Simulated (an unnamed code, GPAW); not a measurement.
# Optical response of a layer of ZrS2 (model structure), part 2 of 2

Wanted: the polarisability per area and the absorbance of a ZrS2 (model structure) sheet. The structure is a model built here, which may or may not match a known phase. The cell is first relaxed with the unnamed code.

GPAW 26.7.0; DFT, LDA, plane-wave PAW (GPAW data sets), scalar-relativistic, RPA, optical limit.

So far: The starting structure; Relaxation.

### 3. Ground state

First the ground state: is it a metal or has it a gap?

This step: DFT, LDA, plane-wave PAW (GPAW data sets), scalar-relativistic, ground state (GPAW 26.7.0).

The cell differs from the one that the last finished run ended in (c 29.703 → 18.848 Å).

gs.py

```python
from ase import Atoms
from ase.dft.bandgap import bandgap
from gpaw import GPAW, PW, FermiDirac

atoms = Atoms(['Zr', 'S', 'S'],
              cell=[[3.60793619, 0.00000000, 0.00000000],
                    [-1.80396810, 3.12456439, 0.00000000],
                    [0.00000000, 0.00000000, 18.84750000]],
              scaled_positions=[[1.00000000, 0.00000000, 0.50000000],
                                [0.33333333, 0.66666667, 0.42362926],
                                [0.66666667, 0.33333333, 0.57637074]],
              pbc=[True, True, False])
atoms.calc = GPAW(mode=PW(500), xc='LDA', kpts={'size': (7, 7, 1), 'gamma': True},
                  occupations=FermiDirac(0.05), maxiter=150, txt='gs.txt')
print('energy (eV)', atoms.get_potential_energy())
print('Fermi level (eV)', atoms.calc.get_fermi_level())
print('valence electrons', atoms.calc.get_number_of_electrons())
print('gap (eV)', bandgap(atoms.calc, output=None)[0])
print('direct gap (eV)', bandgap(atoms.calc, direct=True, output=None)[0])
atoms.calc.write('gs.gpw')
```

Run with:

```
$ OMP_NUM_THREADS=1 python gs.py
```

Numbers of over 12 decimals in the logs are rounded to 6 here.

The program printed:

```text
__  _  _
 | _ |_)|_||  |
 |__||  | ||/\| - 26.7.0

Versions:
  Python: 3.12.14
  ASE:    3.29.0
  Numpy:  2.5.5
  Scipy:  1.18.1
  Libxc:  7.0.0

Input parameters:
  mode=PW(ecut=500.0),
  kpts=MonkhorstPack(size=(7, 7, 1), gamma=True),
  maxiter=150,
  occupations=Occupations(name='fermi-dirac', width=0.05, fixmagmom=False),
  xc=XC(name='LDA')

Diagonalizing LCAO Hamiltonian
Converting LCAO to pw mode

             S

         S      Zr

Atoms  # Å, Bohr magnetons
|   | symbol |         x |        y |         z |    initial magnetic moments |
| 0 |     Zr |  3.607936 | 0.000000 |  9.423750 | ( 0.0000,  0.0000,  0.0000) |
| 1 |      S | -0.000000 | 2.083043 |  7.984352 | ( 0.0000,  0.0000,  0.0000) |
| 2 |      S |  1.803968 | 1.041521 | 10.863148 | ( 0.0000,  0.0000,  0.0000) |

Unit cell  # Å
| periodic |         x |        y |         z |   lengths |     angles |
|      yes |  3.607936 | 0.000000 |  0.000000 |  3.607936 |  90.000000 |
|      yes | -1.803968 | 3.124564 |  0.000000 |  3.607936 |  90.000000 |
|       no |  0.000000 | 0.000000 | 18.847500 | 18.847500 | 120.000000 |

Number of symmetries: 2
Symmetry operations  # r_c * U_cc + t_c -> r_c
|   | kind |            matrix            |
| 0 |  E   |  1, 0, 0,  0, 1, 0,  0, 0, 1 |
| 1 |  i   | -1, 0, 0,  0,-1, 0,  0, 0,-1 |

BZ-sampling:
  Number of BZ points: 49
  Number of IBZ points: 25

  Monkhorst-Pack size: [7, 7, 1]
  Monkhorst-Pack shift: [0, 0, 0]

K-points  # in reciprocal-cell coordinates
|     |                                coordinates |     weight |
|   0 | (  0.00000000,   0.00000000,   0.00000000) | 0.02040816 |
|   1 | (  0.00000000,   0.14285714,   0.00000000) | 0.04081633 |
|   2 | (  0.00000000,   0.28571429,   0.00000000) | 0.04081633 |
|   3 | (  0.00000000,   0.42857143,   0.00000000) | 0.04081633 |
|   4 | (  0.14285714,  -0.42857143,   0.00000000) | 0.04081633 |
|   5 | (  0.14285714,  -0.28571429,   0.00000000) | 0.04081633 |
|   6 | (  0.14285714,  -0.14285714,   0.00000000) | 0.04081633 |
|   7 | (  0.14285714,   0.00000000,   0.00000000) | 0.04081633 |
|   8 | (  0.14285714,   0.14285714,   0.00000000) | 0.04081633 |
|   9 | (  0.14285714,   0.28571429,   0.00000000) | 0.04081633 |
| ... |                                            |            |
|  24 | (  0.42857143,   0.42857143,   0.00000000) | 0.04081633 |

Plane wave coefficients: 5481
Cutoff: 500.0 eV

Spin-components: 1 (collinear spins)
Bands:           19
Projectors:      16
Spin-degeneracy: 2
Datatype:        complex128

Parallelization:
  kpt:    1
  domain: 1
  band:   1

Density:
  Valence electrons: 24.0
  Components: 1
  Grid points: [20 20 98]
  Charge: 0.0  # |e|

Potential:
  Grid points: [20 20 98]

species:
  Zr:
    name:    Zirconium
    id:
    Z:       40.0
    valence: 12
    core:    28
    charge:  0.0  # [|e|]
    compensation charges:
      type: gauss
      rc: 0.40  # [Å]
      lmax: 2
    cutoffs:
      filter: 2.39  # [Å]
      core: 1.59  # [Å]
    projectors
    | kind |    occ | energy [eV] | rcut [Å] |
    |   4s |  2.000 |     -54.491 |    1.323 |
    |   5s |  2.000 |      -4.587 |    1.323 |
    |   4p |  6.000 |     -32.510 |    1.334 |
    |   5p |  0.000 |      -1.548 |    1.334 |
    |   4d |  2.000 |      -3.736 |    1.244 |
    |    d |        |      23.475 |    1.244 |

    Using partial waves for Zr as LCAO basis

  S:
    name:    Sulfur
    id:
    Z:       16.0
    valence: 6
    core:    10
    charge:  0.0  # [|e|]
    compensation charges:
      type: gauss
      rc: 0.24  # [Å]
      lmax: 2
    cutoffs:
      filter: 1.77  # [Å]
      core: 1.66  # [Å]
    projectors
    | kind |    occ | energy [eV] | rcut [Å] |
    |   3s |  2.000 |     -17.278 |    0.974 |
    |   3p |  4.000 |      -7.106 |    0.979 |
    |    s |        |       9.933 |    0.974 |
    |    p |        |      20.105 |    0.979 |
    |    d |        |       0.000 |    0.900 |

    Using partial waves for S as LCAO basis

Reference energy: -119435.730582  # eV

eigensolver:
  PPCG
  Converge bands: occupied
  niter=2

density mixing:
  MSR1-Mixer
  Pratt-step length: 0.05
  Maximum mixing coefficient: 0.75
  Old densities: 10
  SVD Regularization: 0.005
  Good broyden scale: 1.0
  Trust region scale: 1.0
  Backstep threshold: 4.0
  History deletion threshold: 6.0
  Fourier metric: weight=20.0, sigma=0.015

occupation numbers:
  Fermi-Dirac:
    width: 0.0500  # eV

poisson solver:
  ecut: 4000.0  # eV

xc functional:
  name: None

convergence criteria:
- Maximum [total energy] change in last 3 cyles: 0.0005 eV / valence electron
- Maximum integral of absolute [dens]ity change: 0.0001 electrons / valence electron
- Maximum integral of absolute [eigenst]ate change: 4e-08 eV^2 / valence electron
maximum number of iterations: 150

SCF iterations
|iter     |      energy | eigst |  dens |
|iter:   1||  -22.915879 | +0.36 |       |
|iter:   2||  -22.785578 | -1.21 | -1.04 |
|iter:   3||  -22.261091 | -0.94 | -1.09 |
|iter:   4||  -22.196765 | -1.54 | -1.50 |
|iter:   5||  -22.174339 | -2.37 | -1.74 |
|iter:   6||  -22.172825 | -3.64 | -2.03 |
|iter:   7||  -22.172829c| -4.56 | -3.18 |
|iter:   8||  -22.172831c| -5.59 | -3.62 |
|iter:   9||  -22.172831c| -6.57 | -4.43c|
|iter:  10||  -22.172831c| -7.44c| -5.04c|

Converged in 10 steps
Energy contributions relative to reference atoms: (reference = -119435.730582)

Energy contributions:
  Kinetic:          20.153667
  Coulomb:         -23.060765
  Zero:              0.380757
  External:          0.000000
  Xc:              -19.646487
  Entropy:          -0.000007
  Spinorbit:         0.000000
  ----------------------------
  Free energy:     -22.172835
  Extrapolated:    -22.172831

dipole moment: (-6.593430, -11.420155, 0.000006)  # |e|*Ang

Fermi level: -2.414
Eigenvalues  # (at kpt = [0.000, 0.000, 0.000])
| band index |      eig [eV] | occ [0-2] |
|          0 |       -51.523 |     2.000 |
|        ... |               |           |
|          4 |       -15.478 |     2.000 |
|          5 |       -14.214 |     2.000 |
|          6 |        -6.866 |     2.000 |
|          7 |        -5.650 |     2.000 |
|          8 |        -5.650 |     2.000 |
|          9 |        -3.883 |     2.000 |
|         10 |        -2.891 |     2.000 |
|         11 |        -2.891 |     2.000 |
|         12 |        -1.331 |     0.000 |
|         13 |        -1.331 |     0.000 |
|         14 |        -0.380 |     0.000 |
|         15 |         2.468 |     0.000 |
|         16 |         2.468 |     0.000 |
|         17 |         2.638 |     0.000 |
|         18 |         3.124 |     0.000 |

Gap: 1.009 eV
Transition (v -> c):
  (s=0, k=0, n=11, [0.00, 0.00, 0.00]) -> (s=0, k=3, n=12, [0.00, 0.43, 0.00])
Direct/indirect transitions are different
Direct gap: 1.560 eV
Transition at: (s=0, k=0, n=11, [0.00, 0.00, 0.00])
vacuum-level: 3.613  # V

--- standard output ---
energy (eV) -22.172831
Fermi level (eV) -2.413593
valence electrons 24.0
gap (eV) 1.009497
direct gap (eV) 1.560059
```

This step gave:

| Property | Result |
| --- | --- |
| energy | -22.17 eV |
| Fermi energy | -2.414 eV |
| gap on the k-mesh | 1.009 eV |
| direct gap on the mesh | 1.560 eV |
| electrons | 24 |

There is a gap, 1.01 eV on this mesh (points off the mesh can give less), so no carriers' term is needed.

### 4. Bands for the response

At the fixed density, many empty bands are solved on the mesh of the response, since the spectrum sums over them.

This step: DFT, LDA, plane-wave PAW (GPAW data sets), scalar-relativistic, bands at fixed density (GPAW 26.7.0).

nscf.py

```python
from ase.dft.bandgap import bandgap
from gpaw import GPAW, FermiDirac

calc = GPAW('gs.gpw').fixed_density(kpts={'size': (18, 18, 1), 'gamma': True}, nbands=31, convergence={'bands': 25},
                                    occupations=FermiDirac(0.001), txt='nscf.txt')
print('gap (eV)', bandgap(calc, output=None)[0])
print('direct gap (eV)', bandgap(calc, direct=True, output=None)[0])
calc.write('full.gpw', mode='all')
```

Run with:

```
$ OMP_NUM_THREADS=1 python nscf.py
```

The program printed:

```text
Diagonalizing LCAO Hamiltonian
Converting LCAO to pw mode
convergence criteria:
- Maximum integral of absolute [eigenst]ate change: 4e-08 eV^2 / valence electron
maximum number of iterations: 150

SCF iterations
|iter     |      energy | eigst |  dens |
|iter:   1||             | +2.29 |       |
|iter:   2||             | +0.92 |       |
|iter:   3||             | +0.39 |       |
|iter:   4||             | -0.64 |       |
|iter:   5||             | -1.69 |       |
|iter:   6||             | -2.76 |       |
|iter:   7||             | -3.54 |       |
|iter:   8||             | -4.49 |       |
|iter:   9||             | -5.23 |       |
|iter:  10||             | -6.16 |       |
|iter:  11||             | -6.87 |       |
|iter:  12||             | -7.50c|       |
SCF steps: 12
  __  _  _
 | _ |_)|_||  |
 |__||  | ||/\| - 26.7.0

Versions:
  Python: 3.12.14
  ASE:    3.29.0
  Numpy:  2.5.5
  Scipy:  1.18.1
  Libxc:  7.0.0

Input parameters:
  mode=PW(ecut=500.0),
  convergence={'bands': 25},
  gpts=array([20, 20, 98]),
  kpts=MonkhorstPack(size=(18, 18, 1), gamma=True),
  maxiter=150,
  nbands=31,
  occupations=Occupations(name='fermi-dirac', width=0.001, fixmagmom=False),
  parallel={},
  xc=XC(name='LDA')

--- standard output ---
gap (eV) 0.970818
direct gap (eV) 1.560059
```

Numbers from this step:

```
gap on the k-mesh : 0.9708 eV
```

### 5. Dielectric function, RPA

Transitions between filled and empty bands, summed over the zone, give the optical response, so mesh, band count and broadening shape it.

The induced potential is part of this response.

This step: DFT, LDA, plane-wave PAW (GPAW data sets), scalar-relativistic, RPA, optical limit (GPAW 26.7.0).

df.py

```python
from gpaw.response.df import DielectricFunction

df = DielectricFunction('full.gpw', frequencies={'type': 'nonlinear', 'domega0': 0.03, 'omega2': 8},
                        ecut=50,
                        eta=0.15,
                        nbands=25,
                        truncation='2D',
                        txt='df.txt')
for direction in ['x', 'z']:
    df.get_polarizability(xc='RPA', direction=direction, filename=f'df_{direction}.csv')
```

Run with:

```
$ OMP_NUM_THREADS=1 python df.py
```

The program printed:

```text
Using integrator: PointIntegrator
NonLinearFrequencyDescriptor(from 0.000 to 59.990 eV, 488 points)
Nonperiodic BCs:  [False False  True]
Using integrator: PointIntegrator
NonLinearFrequencyDescriptor(from 0.000 to 59.990 eV, 488 points)
Nonperiodic BCs:  [False False  True]

Calculating chi0 body with:
    Ground state adapter containing:
    Number of spins: 1
    Number of kpoints: 324
    Number of irreducible kpoints: 164
    Number of completely occupied states: 12
    Number of partially occupied states: 12

    Linear response parametrization:
    q_c: [0.0, 0.0, 0.0]
    Number of frequency points: 488
    Planewave cutoff: 50.0
    Number of bands: 25
    Number of planewaves: 165
    Broadening (eta): 0.15

Integrating chi0 body.

Symmetries of q_c:
    Direct symmetries (Uq -> q): 2
    Indirect symmetries (TUq -> q): 0
In total 2 allowed symmetries.

164 groups of equivalent kpoints. 49.382716% reduction.

Integral kind: spectral function

Calculating chi0 optical extensions with:
    Ground state adapter containing:
    Number of spins: 1
    Number of kpoints: 324
    Number of irreducible kpoints: 164
    Number of completely occupied states: 12
    Number of partially occupied states: 12

    Linear response parametrization:
    Number of frequency points: 488
    Planewave cutoff: 50.0
    Number of bands: 25
    Number of planewaves: 165
    Broadening (eta): 0.15
Integrating chi0 head and wings.

Symmetries of q_c:
    Direct symmetries (Uq -> q): 2
    Indirect symmetries (TUq -> q): 0
In total 2 allowed symmetries.

164 groups of equivalent kpoints. 49.382716% reduction.

Integral kind: spectral function wings
```

Read-outs, printed or worked out from the files:

| Property | Result |
| --- | --- |
| static polarisability along x | 4.695 Å |

Values under the direct gap are tails of Lorentzian lines. Absorbance of the free sheet, E ∥ x against photon energy; read off at these points:

```csv
photon energy (eV),"absorbance of the free sheet, E ∥ x (%)"
0.000,0
0.250,0.00740
0.500,0.0320
0.750,0.0835
1.000,0.189
1.250,0.446
1.500,1.36
1.750,3.40
2.000,7.01
2.250,10.4
2.356,10.8
2.500,10.2
2.750,5.75
3.000,5.20
3.250,4.11
3.500,3.15
3.750,4.14
4.000,5.05
4.250,7.09
4.500,7.01
4.750,7.86
5.000,10.7
5.250,12.3
5.500,12.4
```

Values under the direct gap are tails of Lorentzian lines. Table of Im polarisability per area by photon energy; read off at these points:

```csv
photon energy (eV),E ∥ x (Å),E ∥ z (Å)
0.00,0,0
0.20,0.0367,1.1e-4
0.40,0.0773,2.2e-4
0.60,0.127,3.4e-4
0.80,0.194,4.7e-4
1.00,0.298,6.1e-4
1.20,0.488,7.7e-4
1.40,0.954,9.7e-4
1.60,2.04,0.00125
1.80,3.57,0.00175
2.00,5.94,0.00278
2.20,7.80,0.00470
2.28,8.22,0.00585
2.40,7.93,0.00765
2.60,5.60,0.00893
2.80,3.18,0.00906
3.00,2.87,0.00896
3.20,2.32,0.00972
3.40,1.55,0.0176
3.60,1.58,0.0254
3.80,1.84,0.0225
4.00,2.09,0.0181
4.20,2.74,0.0166
4.40,2.69,0.0142
4.60,2.71,0.0120
4.80,2.95,0.0118
5.00,3.77,0.0148
5.20,4.23,0.0181
5.40,4.14,0.0185
5.60,4.38,0.0181
```

The Re polarisability per area by photon energy:

```csv
photon energy (eV),E ∥ x (Å),E ∥ z (Å)
0.0,4.69,0.331
0.2,4.72,0.332
0.4,4.79,0.332
0.6,4.92,0.332
0.8,5.13,0.333
1.0,5.44,0.333
1.2,5.91,0.334
1.4,6.63,0.335
1.6,7.26,0.337
1.8,7.59,0.339
2.0,7.00,0.341
2.2,5.04,0.343
2.4,1.65,0.344
2.6,-1.000,0.344
2.8,-0.218,0.344
3.0,0.429,0.347
3.2,0.298,0.351
3.4,0.906,0.356
3.6,1.73,0.348
3.8,2.01,0.344
4.0,2.39,0.343
4.2,2.38,0.345
4.4,1.99,0.346
4.6,2.19,0.351
4.8,2.49,0.357
5.0,2.47,0.362
5.2,1.75,0.363
5.4,1.31,0.365
5.6,1.41,0.368
```

The absorbance of the free sheet, E ∥ x has a distinct peak at 2.36 eV. 

### 6. Outcome

- static polarisability along x: 4.69 Å

In words: At this level (LDA, RPA) the ZrS2 sheet has a static in-plane polarisability of 4.69 Å and absorbs 10.4 % of green light at normal incidence. On the mesh the gap is 0.97 eV and the least direct gap 1.56 eV, so on this mesh the band edges lie at different points. Excitons and phonon-assisted transitions are missing; LDA gaps are as a rule too small, which pulls the onset down and the polarisability up. The sum runs over mesh points, so small or evenly spaced maxima can still be ripples of the mesh. The curves end at 6 eV, about where the summed bands run out. GPAW gives the polarisability directly, with the Coulomb interaction cut off across the sheet. In this version of GPAW the matrix elements of the optical limit are incomplete, which can lower ε − 1 by up to a tenth where first-row anions or d states rule, and shift it by more in d metals.

[Machine, clock and banner lines and Python warnings are left out of the logs.]

[Logs are printed without paths, hosts, clocks, repeated set-up lines and the standing remarks that a program may print on its own settings, such as how far it seeks lower states.]

[Hosts, paths, dates, database ids (printed as entryN), source tags and the programs' standing remarks are cut or masked in the printed files.]
